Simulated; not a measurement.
# MgH2S2 (model structure) sheet: optical absorption, part 2 of 3

Wanted: the polarisability per area and the absorbance of a MgH2S2 (model structure) sheet. The cell was made here by substitution or stacking, whether or not such a phase is known.

DFT, PBE, plane-wave PAW, default files, scalar-relativistic, independent-particle optical response without local fields.

So far: Starting point; Relaxation.

### Step 3. Ground state and bands

The self-consistent density comes first; it also tells whether there is a gap, which decides the occupations and the need for a Drude term.

This step: DFT, PBE, plane-wave PAW, default files, scalar-relativistic, ground state.

The cell differs from the one that the last finished run ended in (c 33.406 → 20.170 Å).

Input file input.yaml:

```yaml
crystal:
  lattice:
    - [4.0019911429, -0.0044085401, 0.0]
    - [2.0104448883, 3.4603560358, 0.0]
    - [0.0, 0.0, 20.17]
  atoms:
    - { symbol: S, position: [-0.036848222, 0.0287509471, 0.5611142134] }
    - { symbol: S, position: [0.6294032649, 0.695002434, 0.4388857866] }
    - { symbol: Mg, position: [0.2962460041, 0.3619082079, 0.5] }
    - { symbol: H, position: [0.9629116764, 0.0281714055, 0.6280625811] }
    - { symbol: H, position: [0.6299828065, 0.6952425356, 0.3719374189] }
kpoints:
  mp_grid: { grid: [8, 8, 1] }
  band_path:
    path:
      - [0.0, 0.0, 0.0]
      - [0.33302073, -0.33302073, 0.0]
      - [0.66697927, 0.33302073, 0.0]
      - [0.5, 0.5, 0.0]
      - [0.0, 0.0, 0.0]
    npoints: 15
scf:
  occupations: { method: fermi_dirac, width: 0.05 }
  n_extra_bands: 9
hamiltonian:
  xc: pbe
  pseudopotentials: { kind: paw }
output:
  forces: true
  stress: true
  populations: true
  write_bands: true
```

The run is started by

```sh
$ dft run input.yaml --threads 4 --pin off --max-ram 8192MiB --backend cpu --events-out ev --progress --plain --runs-dir out
```

Numbers of over 12 decimals in the logs are rounded to 6 here.

The program printed:

```text
[...]
Crystal: 5 atoms, lattice volume = 279.499 Å³
Basis set: ecut = 420 eV, 5503 PW (Γ), exchange–correlation on 54×54×270 points (8 copies of the dense FFT grid, shifted against one another)
Bands: 21, of which v1, the nominal top of the filled ones, is band 12 counted from 1 (11 counted from 0)
Symmetry: 2 space group operations
[...]
k-points: 21 of 64 (time reversal used)
[...]
SCF iter   1: F=—  HF=-3762.783841 eV  |F-HF|=—  |Δ(HF+E_count)|=         —  Δρ=1.23e-3  dr2=1.37e-2  ethr=1.77e-3  ⟨swp⟩=7.3  Hψ=2861  notcnv=0  defer=4
[...]
SCF iter   7: F=-3762.782764 eV  HF=-3762.782764 eV  |F-HF|=1.38e-8  |Δ(HF+E_count)|=   4.27e-7  Δρ=2.15e-6  dr2=8.88e-9  ethr=4.17e-10  ⟨swp⟩=11.0  Hψ=2387  notcnv=0
SCF 1 converged in 7 iterations: F = -3762.782764 eV  dr2 = 8.88e-9
[...]
NSCF: frozen V_eff on 61 k-points
SCF converged after 7 iterations
Free energy (F): -3762.782764 eV
[...]
Internal energy: -3762.782764 eV  (E = F + TS)
E sigma→0 (E₀):  -3762.782764 eV
Fermi energy:    -0.994835 eV
[...]
--- Forces (eV/Å), atoms counted from 1 ---
  atom   1  S     -0.00029515    -0.00040799     0.00067428
  atom   2  S      0.00050109     0.00004969    -0.00067428
  atom   3  Mg     0.00002590    -0.00004506     0.00000000
  atom   4  H     -0.00039370     0.00004209    -0.00051530
  atom   5  H      0.00016179     0.00036138     0.00051530
  max |Σ_I F_I| component: 1.19e-7 eV/Å
--- Stress (GPa, compression-positive) ---
       -0.000327      -0.005360      -0.001383
       -0.005360       0.005917      -0.000795
       -0.001383      -0.000795      -0.000567
  P = ⅓ Tr σ = 0.0017 GPa (0.017 kbar)
--- Band table (eV; the first three rows and the last of 21) ---
  k-point 0: bands = [... 8 lower, -3.4303, -3.4259, -2.8392, -2.8289, 0.7111, 1.4567, 1.4795, 2.2291, ... 5 higher]
  k-point 1: bands = [... 8 lower, -3.8530, -3.5889, -3.2043, -2.8236, 1.0128, 1.5702, 1.9554, 2.4779, ... 5 higher]
  k-point 2: bands = [... 8 lower, -4.6374, -3.8874, -3.8721, -2.8630, 1.5649, 1.8461, 2.4265, 3.0362, ... 5 higher]
  k-point 20: bands = [... 8 lower, -5.3480, -4.5605, -4.2030, -2.9689, 1.8174, 2.2302, 2.4768, 3.9775, ... 5 higher]
--- Löwdin populations: 5 sites ---
  site symbol       q [e]
     0      S      6.7301
     1      S      6.7301
     2     Mg      8.5584
     3      H      0.8504
     4      H      0.8504
  spilling = 0.011694 (of n_electrons = 24.000000)
```

The job ended after 4.8 s (4 threads of INTEL XEON PLATINUM 8581C at 2.10GHz (Emerald Rapids), shared host; peak memory 0.66 GiB).

Numbers from this step:

| Property | Result |
| --- | --- |
| free energy | -3762.7828 eV |
| Fermi energy | -0.9948 eV |
| gap by band count | 3.528 eV |
| electrons | 24 |
| symmetry operations | 2 |
| gap on the k-mesh | 3.528 eV |
| gap on the path | 3.528 eV |
| least direct gap on the path | 3.540 eV |

There is a gap, 3.53 eV on the path, so no carriers' term is needed.

Electronic bands along the path, in eV, zero at the Fermi level; v1 is the highest filled band, c1 the lowest empty one:

```
          point     v4     v3     v2     v1    c1    c2    c3    c4
              Γ  -2.44  -2.43  -1.84  -1.83  1.71  2.45  2.47  3.22
0.47 of the way  -3.60  -3.44  -2.50  -2.11  2.70  2.91  4.02  4.12
              X  -4.84  -3.24  -3.24  -3.02  3.67  3.68  4.30  5.62
0.47 of the way  -4.35  -3.57  -3.22  -1.99  2.82  3.24  3.47  4.98
             A1  -4.84  -3.24  -3.24  -3.02  3.67  3.68  4.30  5.62
0.47 of the way  -4.60  -3.43  -3.32  -2.46  3.48  3.51  3.79  5.04
              Y  -4.35  -3.57  -3.21  -1.97  2.81  3.23  3.47  4.97
0.47 of the way  -3.74  -2.96  -2.92  -1.87  2.63  2.88  3.41  4.11
              Γ  -2.44  -2.43  -1.84  -1.83  1.71  2.45  2.47  3.22
```

### Step 4. Spectrum

With the density converged, the vertical transitions are summed over the zone.

This step: DFT, PBE, plane-wave PAW, default files, scalar-relativistic, independent-particle optical response without local fields.

input.yaml, the sections that differ from step 3:

```yaml
kpoints:
  mp_grid: { grid: [8, 8, 1] }
scf:
  occupations: { method: fixed }
output:
  optics:
    e_range: [0, 12]
    de: 0.05
    sigma: 0.15
    nscf_kmesh: { grid: [12, 12, 1] }
    bands: { spectra_wanted_up_to: 12 }
# crystal, hamiltonian: as in step 3
```

The program printed:

```text
[...]
Crystal: 5 atoms, lattice volume = 279.499 Å³
Basis set: ecut = 420 eV, 5503 PW (Γ)
Bands: 17, of which v1, the nominal top of the filled ones, is band 12 counted from 1 (11 counted from 0)
Symmetry: 2 space group operations
[...]
k-points: 21 of 64 (time reversal used)
[...]
SCF iter   1: F=—  HF=-3762.783881 eV  |F-HF|=—  |Δ(HF+E_count)|=         —  Δρ=1.22e-3  dr2=1.36e-2  ethr=1.77e-3  ⟨swp⟩=5.0  Hψ=1758  notcnv=0  defer=55
[...]
SCF iter   9: F=-3762.782813 eV  HF=-3762.782813 eV  |F-HF|=1.05e-11  |Δ(HF+E_count)|=  1.75e-10  Δρ=2.51e-8  dr2=2.26e-12  ethr=1.00e-12  ⟨swp⟩=10.8  Hψ=2051  notcnv=0
SCF 1 converged in 9 iterations: F = -3762.782813 eV  dr2 = 2.26e-12
[...]
output.optics: what the bands over the 51 summed would add to eps1, eps2 and the energy-loss function is held between a lower and an upper bound (8 Lanczos steps). eps1, eps2 and their loss function (loss_summed_bands) are given on every row as the summed bands alone make them. Along an axis, on a row where the two bounds hold the loss function to about 1 % of the greater of itself and 0.5 % of |1/eps|, its cell (loss_completed) is given, with the completed eps1 and eps2 that it is formed of (a cell that is left empty reads nan in the table and null in the record). The two bounds hold it so along every axis on all 241 rows up to 12.000 eV. [rest of the remark cut]
SCF converged after 9 iterations
Free energy (F): -3762.782813 eV
[...]
Internal energy: -3762.782813 eV  (E = F + TS)
E sigma→0 (E₀):  -3762.782813 eV
Fermi energy:    -2.816503 eV
[...]
--- Band table (eV; the first three rows and the last of 21) ---
  k-point 0: bands = [... 8 lower, -3.4302, -3.4259, -2.8391, -2.8288, 0.7118, 1.4575, 1.4801, 2.1794, ... 1 higher]
  k-point 1: bands = [... 8 lower, -3.8529, -3.5889, -3.2042, -2.8235, 1.0135, 1.5715, 1.9554, 2.4187, ... 1 higher]
  k-point 2: bands = [... 8 lower, -4.6374, -3.8874, -3.8721, -2.8630, 1.5657, 1.8473, 2.4266, 2.9816, ... 1 higher]
  k-point 20: bands = [... 8 lower, -5.3480, -4.5605, -4.2029, -2.9689, 1.8175, 2.2306, 2.4772, 3.9784, ... 1 higher]
```

The job ended after 26 s (4 threads; peak memory 1.2 GiB; 97 s of CPU time).

Numbers from this step:

| Item | Value |
| --- | --- |
| static polarisability along x | 1.448 Å |
| onset (0.5 % absorbance, or the direct gap if higher) | 3.541 eV |
| strongest absorbance peak | 6.124 eV |
| peak absorbance | 16.21 % |
| least direct gap on the mesh | 3.541 eV |
| bands summed | 51 |
| spectra valid up to | 16.07 eV |
| program's estimate of the k-sum error in Im epsilon | 0.07 % |
| electrons in the f-sum | 13.22 |

Absorbance of the free sheet, E ∥ x or y against photon energy; read off at these points:

photon energy (eV), absorbance of the free sheet, E ∥ x or y (%) and a bar:
```
    3.000        0.0 
    3.250        0.0 
    3.500        0.5 #
    3.750        1.4 ###
    4.000        1.1 ##
    4.250        0.9 ##
    4.500        1.1 ##
    4.750        1.6 ###
    5.000        4.1 ########
    5.250        5.0 #########
    5.500        5.4 ##########
    5.750        6.4 ############
    6.000       13.4 #########################
    6.100       16.1 ##############################
    6.250       15.0 ############################
    6.500       12.4 #######################
    6.750        9.5 ##################
    7.000        8.3 ###############
    7.250       11.5 #####################
    7.350       12.6 #######################
    7.500       11.5 #####################
    7.750        9.2 #################
    8.000        9.5 ##################
    8.250       12.9 ########################
    8.500       11.6 ######################
    8.750       10.1 ###################
    9.000       10.4 ###################
    9.250        8.7 ################
    9.500        7.5 ##############
    9.750        7.9 ###############
   10.000        6.3 ############
   10.250        8.5 ################
   10.350        9.0 #################
   10.500        8.4 ################
   10.750        7.3 ##############
   11.000        6.2 ############
   11.250        6.3 ############
   11.500        6.6 ############
   11.750        7.0 #############
   12.000        7.0 #############
```

Table of Im polarisability per area, E ∥ x or y by photon energy; read off at these points:

```
photon energy (eV)  Im polarisability per area, E ∥ x or y (Å)
             3.000                                           0
             3.250                                     0.00197
             3.500                                       0.245
             3.750                                       0.592
             4.000                                       0.433
             4.250                                       0.348
             4.500                                       0.386
             4.750                                       0.543
             5.000                                        1.34
             5.250                                        1.59
             5.500                                        1.63
             5.750                                        1.86
             6.000                                        4.10
             6.100                                        5.00
             6.250                                        4.48
             6.500                                        3.45
             6.750                                        2.43
             7.000                                        2.02
             7.250                                        2.83
             7.350                                        3.09
             7.500                                        2.74
             7.750                                        2.06
             8.000                                        2.08
             8.250                                        2.83
             8.500                                        2.45
             8.750                                        2.03
             9.000                                        2.03
             9.250                                        1.61
             9.500                                        1.34
             9.750                                        1.38
            10.000                                        1.06
            10.250                                        1.42
            10.350                                        1.51
            10.500                                        1.37
            10.750                                        1.16
            11.000                                       0.949
            11.250                                       0.943
            11.500                                       0.963
            11.750                                        1.00
            12.000                                       0.991
```

Re polarisability per area, E ∥ x or y against photon energy:

```
photon energy (eV)  Re polarisability per area, E ∥ x or y (Å)
               0.0                                        1.45
               0.5                                        1.46
               1.0                                        1.48
               1.5                                        1.52
               2.0                                        1.59
               2.5                                        1.70
               3.0                                        1.88
               3.5                                        2.38
               4.0                                        2.03
               4.5                                        2.46
               5.0                                        3.14
               5.5                                        2.89
               6.0                                        3.87
               6.5                                     -0.0796
               7.0                                       0.536
               7.5                                      -0.160
               8.0                                       0.462
               8.5                                      -0.630
               9.0                                      -0.851
               9.5                                      -0.707
              10.0                                      -0.618
              10.5                                      -0.792
              11.0                                      -0.716
              11.5                                      -0.595
              12.0                                      -0.648
```

The most distinct maxima of the absorbance of the free sheet, E ∥ x or y lie at 6.10, 7.35, 8.25 and 10.35 eV, the highest at 6.1 eV. 

(Part 2 of 3 ends here.)

[Logs are printed without paths, hosts, clocks, repeated set-up lines and the standing remarks that a program may print on its own settings, such as how far it seeks lower states.]

[Hosts, paths, dates, database ids (printed as entryN), source tags and the programs' standing remarks are cut or masked in the printed files.]
